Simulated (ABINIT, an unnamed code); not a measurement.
# AlAs (F-43m): zone-centre phonons

Wanted: the vibrations of AlAs (F-43m) at Γ, by two programs.

Main program and level: ABINIT 10.8.3; DFT PBEsol, scalar-relativistic, plane waves, PseudoDojo norm-conserving pseudopotentials.

This is a report of a sequence of runs, with most program output left out.

## (1) Starting point

The structure is cubic, space group F-43m (No. 216). Conventional cell: a = 5.674 Å, b = 5.674 Å, c = 5.674 Å, α = 90.00°, β = 90.00°, γ = 90.00°. Nearest to Al lie 4 As at 2.46 Å. As has 4 Al at 2.46 Å nearest. Farther neighbours are not listed.

## (2) Relaxation

Frequencies change by per cents with a per cent of volume, so the structure is first brought to rest at this level of theory.

The starting cell comes from a relaxation made beforehand in the unnamed code (PBEsol, PseudoDojo NC).

Contents of relax.abi:

```
# relaxation
ionmov 2
optcell 2
ecutsm 0.5
dilatmx 1.08
ntime 40
tolmxf 1.0d-05
tolvrs 1.0d-14
prtwf 0
prtden 0
chksymtnons 0

# basis, mesh and filling
ecut 38.0
ngkpt 8 8 8
nshiftk 1
shiftk 0.0 0.0 0.0
istwfk *1
occopt 1
nband 9
nstep 100
diemac 9.0
prtebands 0
prtgsr 0
useylm 1

# cell and atoms
acell 3*1.0 Angstrom
rprim 
    0.0 2.8368033 2.8368033
    2.8368033 0.0 2.8368033
    2.8368033 2.8368033 0.0
ntypat 2
znucl 13 33
natom 2
typat 1 2
xred 
    0.0 0.0 0.0
    0.25 0.25 0.25
pp_dirpath "./pseudo"
pseudos "Al.upf, As.upf"
```

Run with:

```
> OMP_NUM_THREADS=1 mpirun -n 8 abinit relax.abi > relax.log
```

On 8 MPI ranks of Arm Neoverse V2, shared host.

Little changed from the start: no atom moved by 0.005 Å and no cell edge by 0.1 %.

Read from the output:

| Item | Value |
| --- | --- |
| volume per atom | 22.84 Å³ |
| pressure | 3.22e-4 GPa |

## (3) Self-consistent run for the response

First-order wavefunctions inherit every error of the ground state, hence the very tight tolvrs.

Contents of gs.abi:

```
# ground state
tolvrs 1.0d-16
prtden 1
prtwf 1

# basis, mesh and filling
ecut 38.0
ngkpt 8 8 8
nshiftk 1
shiftk 0.0 0.0 0.0
istwfk *1
occopt 1
nband 9
nstep 100
diemac 9.0
prtebands 0
prtgsr 0
useylm 1

# cell and atoms
acell 3*1.0 Angstrom
rprim 
    0.0 2.837056369 2.837056369
    2.837056369 0.0 2.837056369
    2.837056369 2.837056369 0.0
ntypat 2
znucl 13 33
natom 2
typat 1 2
xred 
    0.0 0.0 0.0
    0.25 0.25 0.25
pp_dirpath "./pseudo"
pseudos "Al.upf, As.upf"
```

Run with:

```
> OMP_NUM_THREADS=1 mpirun -n 8 abinit gs.abi > gs.log
```

This step gave:

```yaml
pressure: -0.8165 GPa
```

The cell stands at -0.82 GPa: the relaxation ran with a smoothed cutoff, and the difference is a stress of the finite basis.

## (4) Empty bands

Empty bands on the ground state's density check that the gap assumed so far is there in this cell.

Contents of gap.abi:

```
# empty bands on the ground state's density
iscf -2
getden_filepath "gso_DEN"
tolwfr 1.0d-12
nbdbuf 2
prtwf 0

# basis, mesh and filling
ecut 38.0
ngkpt 8 8 8
nshiftk 1
shiftk 0.0 0.0 0.0
istwfk *1
occopt 1
nband 13
nstep 100
diemac 9.0
prtebands 0
prtgsr 0
useylm 1

# cell and atoms
acell 3*1.0 Angstrom
rprim 
    0.0 2.837056369 2.837056369
    2.837056369 0.0 2.837056369
    2.837056369 2.837056369 0.0
ntypat 2
znucl 13 33
natom 2
typat 1 2
xred 
    0.0 0.0 0.0
    0.25 0.25 0.25
pp_dirpath "./pseudo"
pseudos "Al.upf, As.upf"
```

Run with:

```
> OMP_NUM_THREADS=1 mpirun -n 8 abinit gap.abi > gap.log
```

Numbers from this step:

```
gap on the k-mesh : 1.338 eV
```

In this cell the gap on the mesh is 1.3 eV, indirect (smallest direct 1.9 eV), so fixed occupations hold.

## (5) Zone-centre response

The derivative of the wavefunctions by k comes first, since the response to a field is built on it; then the field and the displacements that symmetry doesn't supply are solved at q = 0.

It reads the wavefunctions written in step 3.

Contents of dfpt_gamma.abi:

```
ndtset 2

# common to the responses
getwfk_filepath "gso_WFK"
kptopt 2
nqpt 1
qpt 0.0 0.0 0.0
asr 0
chneut 0

# d/dk
rfelfd1 2
rfdir1 1 1 1
iscf1 -3
tolwfr1 1.0d-20

# displacements, field
rfphon2 1
rfatpol2 1 2
rfdir2 1 1 1
rfelfd2 3
getddk2 1
tolvrs2 1.0d-10
prtwf2 0

# basis, mesh and filling
ecut 38.0
ngkpt 8 8 8
nshiftk 1
shiftk 0.0 0.0 0.0
istwfk *1
occopt 1
nband 9
nstep 100
diemac 9.0
prtebands 0
prtgsr 0
useylm 1

# cell and atoms
acell 3*1.0 Angstrom
rprim 
    0.0 2.837056369 2.837056369
    2.837056369 0.0 2.837056369
    2.837056369 2.837056369 0.0
ntypat 2
znucl 13 33
natom 2
typat 1 2
xred 
    0.0 0.0 0.0
    0.25 0.25 0.25
pp_dirpath "./pseudo"
pseudos "Al.upf, As.upf"
```

Run with:

```
> OMP_NUM_THREADS=1 mpirun -n 8 abinit dfpt_gamma.abi > dfpt_gamma.log
```

Read from the output:

```yaml
miss_of_the_charge_sum_rule: 0.08254 e
largest_acoustic_frequency_at_the_zone_centre_before_the_sum_rule: 1.08 cm⁻¹
highest_optical_zone_centre_mode_no_lo_to_term: 353.9 cm⁻¹
lowest_optical_zone_centre_mode: 353.9 cm⁻¹
mean_high_frequency_dielectric_constant: 10.05
largest_born_charge_in_size_third_of_the_trace: 2.194 e
```

Born charge (rows field, columns displacement), before the sum rule (e), principal values of the symmetric part by kind of site:

| atom | atoms with these values | low | middle | high | mean |
| --- | --- | --- | --- | --- | --- |
| Al1 | 1 | 2.11 | 2.11 | 2.11 | 2.11 |
| As2 | 1 | -2.19 | -2.19 | -2.19 | -2.19 |

In full for As2:

```
-2.19  0.00  0.00
 0.00 -2.19  0.00
 0.00  0.00 -2.19
```

High-frequency dielectric tensor:

```
10.05  0.00  0.00
 0.00 10.05  0.00
 0.00  0.00 10.05
```

The acoustic modes at Γ come out as far as 1.1 cm⁻¹ from zero, where they should vanish, a small numerical error; the Born charges miss their sum rule by 0.083 e, too much: mesh or cutoff is short for the field response.

## (6) Modes with the sum rule

anaddb reads the merged derivatives, imposes the acoustic sum rule and charge neutrality, and adds the LO-TO term along chosen directions.

Contents of anaddb.abi:

```
ddb_filepath "gamma_DDB"
output_file "anaddb.abo"
outdata_prefix "anaddb"
asr 1
chneut 1
enunit 2
eivec 1
nph1l 1
qph1l 0.0 0.0 0.0 1.0
dieflag 1
nph2l 3
qph2l 
    1.0 0.0 0.0 0.0
    0.0 0.0 1.0 0.0
    1.0 1.0 1.0 0.0
```

Contents of mrgddb.in:

```
gamma_DDB
merged
2
dfpt_gammao_DS2_DDB
gso_DDB
```

Run with:

```
> mrgddb < mrgddb.in > mrgddb.log
> OMP_NUM_THREADS=1 anaddb anaddb.abi > anaddb.log
```

Hardware: 1 thread.

Read from the output:

| Quantity | Value |
| --- | --- |
| miss of the charge sum rule | 0.08253 e |
| mean static dielectric constant | 12.06 |
| highest mode moved by the LO-TO term | 387.7 cm⁻¹ |

No LO-TO term; unit eigenvectors of the mass-weighted matrix, from anaddb's displacements. Modes at Γ, with each element's share of the kinetic energy:

| mode | frequency (cm⁻¹) | symmetry | Al % | As % |
| --- | --- | --- | --- | --- |
| 1 | 0.0 | acoustic | 26 | 74 |
| 2 | 0.0 | acoustic | 26 | 74 |
| 3 | 0.0 | acoustic | 26 | 74 |
| 4 | 353.9 | T2 | 74 | 26 |
| 5 | 353.9 | T2 | 74 | 26 |
| 6 | 353.9 | T2 | 74 | 26 |

Displacements in mode 5 (353.9 cm⁻¹), the largest set to 1:
```
Al1  0.00  1.00  0.00
As2  0.00 -0.36  0.00
```

Trace of the oscillator strength, degenerate modes summed. Lines of the infrared spectrum (strongest = 100):

| position (cm⁻¹) | lines merged | IR intensity, relative |
| --- | --- | --- |
| 354 | 3 | 100 |

Static dielectric tensor (ions relaxed, fixed cell):

```
12.06  0.00  0.00
 0.00 12.06  0.00
 0.00  0.00 12.06
```

Before neutrality was imposed the Born charges missed it by 0.083 e, so ε₀, the LO modes and the intensities above are not converged in mesh or cutoff.

## (7) Phonons on a q mesh

Linear response treats each wavevector in the unit cell, with no supercell; the 2×2×2 mesh fixes the range of the force constants to be had.

Contents of dfpt_q.abi:

```
ndtset 2

# wavevectors
qpt1 0.5 0.0 0.0
qpt2 0.5 0.5 0.0

# displacements
getwfk_filepath "gso_WFK"
getwfq_filepath "gso_WFK"
kptopt 3
nqpt 1
rfphon 1
rfatpol 1 2
rfdir 1 1 1
tolvrs 1.0d-10
prtwf 0

# basis, mesh and filling
ecut 38.0
ngkpt 8 8 8
nshiftk 1
shiftk 0.0 0.0 0.0
istwfk *1
occopt 1
nband 9
nstep 100
diemac 9.0
prtebands 0
prtgsr 0
useylm 1

# cell and atoms
acell 3*1.0 Angstrom
rprim 
    0.0 2.837056369 2.837056369
    2.837056369 0.0 2.837056369
    2.837056369 2.837056369 0.0
ntypat 2
znucl 13 33
natom 2
typat 1 2
xred 
    0.0 0.0 0.0
    0.25 0.25 0.25
pp_dirpath "./pseudo"
pseudos "Al.upf, As.upf"
```

Run with:

```
> OMP_NUM_THREADS=1 mpirun -n 8 abinit dfpt_q.abi > dfpt_q.log
```

Read from the output:

| Quantity | Value |
| --- | --- |
| lowest mode on the q mesh (acoustic ones at the zone centre apart) | 69.7 cm⁻¹ |

Frequencies (cm⁻¹) before the sum rule at the irreducible wavevectors but Γ, which is solved apart; negative means imaginary. Frequencies by wavevector:

| q (fractions) | star | mode 1 | mode 2 | mode 3 | mode 4 | mode 5 | mode 6 |
| --- | --- | --- | --- | --- | --- | --- | --- |
| 0.5 0 0 | 4 | 69.7 | 69.7 | 206.5 | 343.6 | 343.6 | 361.7 |
| 0.5 0.5 0 | 3 | 93.04 | 93.04 | 209.8 | 327.4 | 327.4 | 382.9 |

## (8) Dispersion

anaddb transforms the dynamical matrices to force constants, with the dipole-dipole part treated apart, and back along the path; points of the mesh come back as solved, but for the sum rule and, in polar crystals, the LO-TO term at Γ; the rest is interpolation.

Contents of anaddb.abi:

```
ddb_filepath "all_DDB"
output_file "anaddb.abo"
outdata_prefix "anaddb"
ifcflag 1
ngqpt 2 2 2
nqshft 1
q1shft 0.0 0.0 0.0
asr 1
chneut 1
dipdip 1
dipquad 0
quadquad 0
enunit 0
eivec 0
nph1l 62
qph1l 
    -5.0d-06 -5.0d-06 0.0 1.0
    -0.05 -0.05 0.0 1.0
    -0.1 -0.1 0.0 1.0
    -0.15 -0.15 0.0 1.0
    -0.2 -0.2 0.0 1.0
    -0.25 -0.25 0.0 1.0
    -0.3 -0.3 0.0 1.0
    -0.35 -0.35 0.0 1.0
    -0.4 -0.4 0.0 1.0
    -0.45 -0.45 0.0 1.0
    -0.5 -0.5 0.0 1.0
    -0.4875 -0.4875 0.025 1.0
    -0.475 -0.475 0.05 1.0
    -0.4625 -0.4625 0.075 1.0
    -0.45 -0.45 0.1 1.0
    -0.4375 -0.4375 0.125 1.0
    -0.425 -0.425 0.15 1.0
    -0.4125 -0.4125 0.175 1.0
    -0.4 -0.4 0.2 1.0
    -0.3875 -0.3875 0.225 1.0
    -0.375 -0.375 0.25 1.0
    -0.375 0.0 0.375 1.0
    -0.3375 0.0 0.3375 1.0
    -0.3 0.0 0.3 1.0
    -0.2625 0.0 0.2625 1.0
    -0.225 0.0 0.225 1.0
    -0.1875 0.0 0.1875 1.0
    -0.15 0.0 0.15 1.0
    -0.1125 0.0 0.1125 1.0
    -0.075 0.0 0.075 1.0
    -0.0375 0.0 0.0375 1.0
    0.0 0.0 5.0d-06 1.0
    0.0 0.0 0.05 1.0
    0.0 0.0 0.1 1.0
    0.0 0.0 0.15 1.0
    0.0 0.0 0.2 1.0
    0.0 0.0 0.25 1.0
    0.0 0.0 0.3 1.0
    0.0 0.0 0.35 1.0
    0.0 0.0 0.4 1.0
    0.0 0.0 0.45 1.0
    0.0 0.0 0.5 1.0
    -0.05 -0.025 0.475 1.0
    -0.1 -0.05 0.45 1.0
    -0.15 -0.075 0.425 1.0
    -0.2 -0.1 0.4 1.0
    -0.25 -0.125 0.375 1.0
    -0.3 -0.15 0.35 1.0
    -0.35 -0.175 0.325 1.0
    -0.4 -0.2 0.3 1.0
    -0.45 -0.225 0.275 1.0
    -0.5 -0.25 0.25 1.0
    -0.5 -0.275 0.225 1.0
    -0.5 -0.3 0.2 1.0
    -0.5 -0.325 0.175 1.0
    -0.5 -0.35 0.15 1.0
    -0.5 -0.375 0.125 1.0
    -0.5 -0.4 0.1 1.0
    -0.5 -0.425 0.075 1.0
    -0.5 -0.45 0.05 1.0
    -0.5 -0.475 0.025 1.0
    -0.5 -0.5 0.0 1.0
```

Contents of mrgddb.in:

```
all_DDB
merged
3
dfpt_gammao_DS2_DDB
dfpt_qo_DS1_DDB
dfpt_qo_DS2_DDB
```

Run with:

```
> mrgddb < mrgddb.in > mrgddb.log
> OMP_NUM_THREADS=1 anaddb anaddb.abi > anaddb.log
```

Hardware: 1 thread.

This step gave:

```yaml
lowest_frequency_on_the_path: 0 cm⁻¹
```

Anaddb, dipole-dipole term. The phonon branches at the labelled points (cm⁻¹):

| point | branch 1 | branch 2 | branch 3 | branch 4 | branch 5 | branch 6 |
| --- | --- | --- | --- | --- | --- | --- |
| Γ | 0 | 0 | 0 | 354 | 354 | 388 |
| halfway | 64 | 64 | 147 | 342 | 342 | 386 |
| X | 93 | 93 | 210 | 327 | 327 | 383 |
| halfway | 92 | 110 | 207 | 328 | 329 | 379 |
| U | 87 | 137 | 200 | 330 | 333 | 369 |
| jump to K | 87 | 137 | 200 | 330 | 333 | 369 |
| halfway | 55 | 94 | 149 | 346 | 348 | 372 |
| Γ | 0 | 0 | 0 | 354 | 354 | 388 |
| halfway | 49 | 49 | 141 | 349 | 349 | 377 |
| L | 70 | 70 | 206 | 344 | 344 | 362 |
| halfway | 82 | 122 | 199 | 336 | 342 | 361 |
| W | 113 | 129 | 199 | 329 | 337 | 364 |
| halfway | 103 | 112 | 205 | 328 | 331 | 375 |
| X | 93 | 93 | 210 | 327 | 327 | 383 |

All branches are real along the path.

## (9) Density of states

Sums over the zone need many more wavevectors than were solved, so the interpolation is sampled on a dense mesh.

Contents of anaddb.abi:

```
ddb_filepath "all_DDB"
output_file "anaddb.abo"
outdata_prefix "anaddb"
ifcflag 1
ngqpt 2 2 2
nqshft 1
q1shft 0.0 0.0 0.0
asr 1
chneut 1
dipdip 1
dipquad 0
quadquad 0
prtdos 2
ng2qpt 14 14 14
dosdeltae 4.5563e-06
ntemper 11
temperinc 100.0
tempermin 0.0
```

Run with:

```
> OMP_NUM_THREADS=1 anaddb anaddb.abi > anaddb.log
```

Hardware: 1 thread.

This step gave:

```
share of modes beyond 3i cm⁻¹ on the dense interpolated mesh : 0
zero-point energy per atom                                   : 43.54 meV
heat capacity at 300 K                                       : 22.00 J/(mol atoms K)
vibrational entropy at 300 K                                 : 28.29 J/(mol atoms K)
```

The phonon density of states has structure finer than the step of the table below, so its rows give means over 10 cm⁻¹, whole bins alone (the curve runs from -30 to 412 cm⁻¹). Peaks (cm⁻¹: height): 80.0: 0.0354, 198.0: 0.0692, 344.0: 0.133, 362.0: 0.0742.

Tetrahedra. The phonon density of states by wavenumber; means over each step:

| wavenumber (cm⁻¹) | phonon density of states (1/cm⁻¹/cell) |
| --- | --- |
| 0 | 3.5e-6 |
| 10 | 1.3e-4 |
| 20 | 9.4e-4 |
| 30 | 0.00238 |
| 40 | 0.00468 |
| 50 | 0.00845 |
| 60 | 0.0144 |
| 70 | 0.0283 |
| 80 | 0.0345 |
| 90 | 0.0337 |
| 100 | 0.0227 |
| 110 | 0.0163 |
| 120 | 0.0167 |
| 130 | 0.0201 |
| 140 | 0.00857 |
| 150 | 0.00377 |
| 160 | 0.00503 |
| 170 | 0.00699 |
| 180 | 0.0106 |
| 190 | 0.0215 |
| 200 | 0.0379 |
| 210 | 0.00249 |
| 220 | 0 |
| 230 | 0 |
| 240 | 0 |
| 250 | 0 |
| 260 | 0 |
| 270 | 0 |
| 280 | 0 |
| 290 | 0 |
| 300 | 0 |
| 310 | 0 |
| 320 | 0 |
| 330 | 0.0465 |
| 340 | 0.108 |
| 350 | 0.0434 |
| 360 | 0.0286 |
| 370 | 0.0409 |
| 380 | 0.0274 |
| 390 | 0.00330 |
| 400 | 0 |

Harmonic thermodynamic functions per atom, summed over the density of states scaled to three modes an atom; melting is ignored. Thermodynamic functions:

| T (K) | F_vib (meV/atom) | S (J/mol-atom/K) | C_V (J/mol-atom/K) |
| --- | --- | --- | --- |
| 0 | 43.54 | 0 | 0 |
| 50 | 43.04 | 3.137 | 5.767 |
| 100 | 39.88 | 9.059 | 11.79 |
| 200 | 24.68 | 19.89 | 19.19 |
| 300 | -0.47 | 28.29 | 22 |
| 400 | -33.3 | 34.8 | 23.2 |
| 500 | -72.18 | 40.05 | 23.8 |
| 600 | -116 | 44.42 | 24.14 |
| 700 | -164 | 48.16 | 24.35 |
| 800 | -215.7 | 51.42 | 24.48 |
| 900 | -270.5 | 54.31 | 24.58 |
| 1000 | -328.2 | 56.9 | 24.65 |

At 300 K the heat capacity has reached 88 % of the Dulong-Petit value.

## (10) A second program

A second program on the same cell, potentials, cutoff and meshes tests the implementation of the phonon response, not its convergence. Its field response is summed in its own way.

This step: DFT PBEsol, scalar-relativistic, plane waves, PseudoDojo norm-conserving pseudopotentials (unnamed code).

Contents of input.yaml:

```yaml
crystal:
  lattice:
    - [0.0, 2.8370563691, 2.8370563691]
    - [2.8370563691, 0.0, 2.8370563691]
    - [2.8370563691, 2.8370563691, 0.0]
  atoms:
    - { symbol: Al, position: [0.0, 0.0, 0.0] }
    - { symbol: As, position: [0.25, 0.25, 0.25] }
kpoints:
  mp_grid: { grid: [8, 8, 8] }
hamiltonian:
  xc: pbesol
  pseudopotentials: { kind: nc, accuracy: standard }
scf:
  occupations: { method: fixed }
output:
  eigenvalues: true
basis:
  ecutwfc: 1034.033
phonons:
  method: dfpt
  dielectric: true
  rigid_motions: translations
  qmesh: [2, 2, 2]
  temperatures: { t_max: 1000, t_step: 50 }
  qpath:
    path:
      - [[0.0, 0.0, 0.0], [-0.5, -0.5, 0.0], [-0.375, -0.375, 0.25]]
      - [[-0.375, 0.0, 0.375], [0.0, 0.0, 0.0], [0.0, 0.0, 0.5], [-0.5, -0.25, 0.25], [-0.5, -0.5, 0.0]]
    npoints: 10
```

Run with:

```
> dft run input.yaml --threads 8 --pin off --max-ram 16384MiB --backend cpu --events-out ev --progress --plain --runs-dir out
```

It took 35 s on 8 threads; peak memory 1.2 GiB.

This step gave:

| Quantity | Value |
| --- | --- |
| sum-rule residual before enforcement | 1.89e-4 eV/Å² |
| miss of the charge sum rule | 0.002699 e |
| estimated error of the dielectric tensor | 0.03120 |
| estimated error of the Born charges | 0.01763 e |
| mean frequency | 234.5 cm⁻¹ |
| Debye temperature (second moment) | 490 K |
| logarithmic mean frequency | 194.3 cm⁻¹ |
| mean high-frequency dielectric constant | 9.477 |
| largest Born charge in size (third of the trace) | 2.127 e |
| mean static dielectric constant | 11.44 |
| highest mode moved by the LO-TO term | 388.8 cm⁻¹ |
| lowest mode on the q mesh (acoustic ones at the zone centre apart) | 69.69 cm⁻¹ |
| zero-point energy per atom | 43.6 meV |
| vibrational entropy at 300 K | 28.27 J/(mol atoms K) |

Transverse modes. Infrared lines, with heights relative to the strongest:

| position (cm⁻¹) | label | IR intensity ((D/Å)²/amu), degenerate modes summed, relative |
| --- | --- | --- |
| 354 | T2 | 100 |

The log warns that the force constants on this k mesh are to be taken as unconverged.

## (11) The two compared: ABINIT PseudoDojo and the unnamed code, PseudoDojo

Worked out from the results:

- root-mean-square difference: 0.01 cm⁻¹
- largest difference: 0.01 cm⁻¹
- root-mean-square difference on the path: 0.2 cm⁻¹
- largest difference on the path: 1.1 cm⁻¹

The two runs side by side. Further quantities:

| quantity | ABINIT PseudoDojo | unnamed code, PseudoDojo |
| --- | --- | --- |
| mean ε∞ | 10.05 | 9.477 |
| largest Born charge in size (e; the first before, the second after the charge sum rule) | 2.194 | 2.127 |
| summed IR intensity ((D/Å)²/amu) | 16.17 | 15.78 |

The interpolated bands of the two lie on top of each other.

At the solved wavevectors the largest difference (acoustic modes at Γ apart) is 0.003 % of the highest mode; ε∞ differs by 6.0 %.

## (12) Results

```
space group after relaxation                                                            : F-43m
volume per atom                                                                         : 22.8 Å³
highest optical zone-centre mode (no LO-TO term)                                        : 353.9 cm⁻¹
highest mode moved by the LO-TO term (probably not converged in the k mesh)             : 387.7 cm⁻¹
mean high-frequency dielectric constant (probably not converged in the k mesh)          : 10.0
largest Born charge in size (third of the trace) (probably not converged in the k mesh) : 2.19 e
mean static dielectric constant (probably not converged in the k mesh)                  : 12.1
q mesh                                                                                  : 2×2×2
lowest mode on the q mesh (acoustic ones at the zone centre apart)                      : 69.7 cm⁻¹
zero-point energy per atom                                                              : 43.5 meV
heat capacity at 300 K                                                                  : 22.0 J/(mol atoms K)
vibrational entropy at 300 K                                                            : 28.3 J/(mol atoms K)
imaginary modes on the q mesh                                                           : none
largest difference from the unnamed code, PseudoDojo                                              : 0.01 cm⁻¹
```

**Reading.** At the PBEsol level the optical modes of AlAs (F-43m) at the zone centre (no LO-TO term) lie at 354 cm⁻¹. The base run prints -0.82 GPa, mostly the error of a finite basis; the relaxation, with a smoothed cutoff, had brought the cell to rest. Along the directions run, the highest mode that the macroscopic field moves lies at 388 cm⁻¹. Lattice motion raises the mean dielectric constant from 10.05 to 12.06. The Born charges miss their sum rule by 0.083 e, a sign that the k mesh or the cutoff is short for the field response. ε∞, the Born charges and what follows from them are probably not converged in the k mesh. The Lyddane-Sachs-Teller relation holds: (ωLO/ωTO)² is 1.20 and ε₀/ε∞ is 1.20. ABINIT PseudoDojo and the unnamed code, PseudoDojo agree to 0.01 cm⁻¹ (0.003 % of the highest mode compared) on all solved modes but the acoustic ones at Γ, without the LO-TO term. The highest LO mode, which hangs on the field response, is 388 against 389 cm⁻¹. The mean ε∞ is 10.05 against 9.477: the first is summed on the ground state's k mesh, while the unnamed code refines the mesh of its field response. These are harmonic frequencies at zero temperature: anharmonic shifts and linewidths and thermal expansion are left out. The unnamed code warns that the cutoff lies 10 % under the one recommended for these files; agreement at one cutoff is not convergence. The unnamed code's log warns that force constants on this k mesh are to be taken as unconverged, an error that the frequencies of both programs share. The q mesh stands for a supercell only 8.0 Å across, so branches between the solved wavevectors are rough.

[Host names and launcher messages were left out of these logs when they were recorded.]

[Logs are printed without paths, hosts, clocks, repeated set-up lines and the standing remarks that a program may print on its own settings, such as how far it seeks lower states.]

[Hosts, paths, dates, database ids (printed as entryN), source tags and the programs' standing remarks are cut or masked in the printed files.]
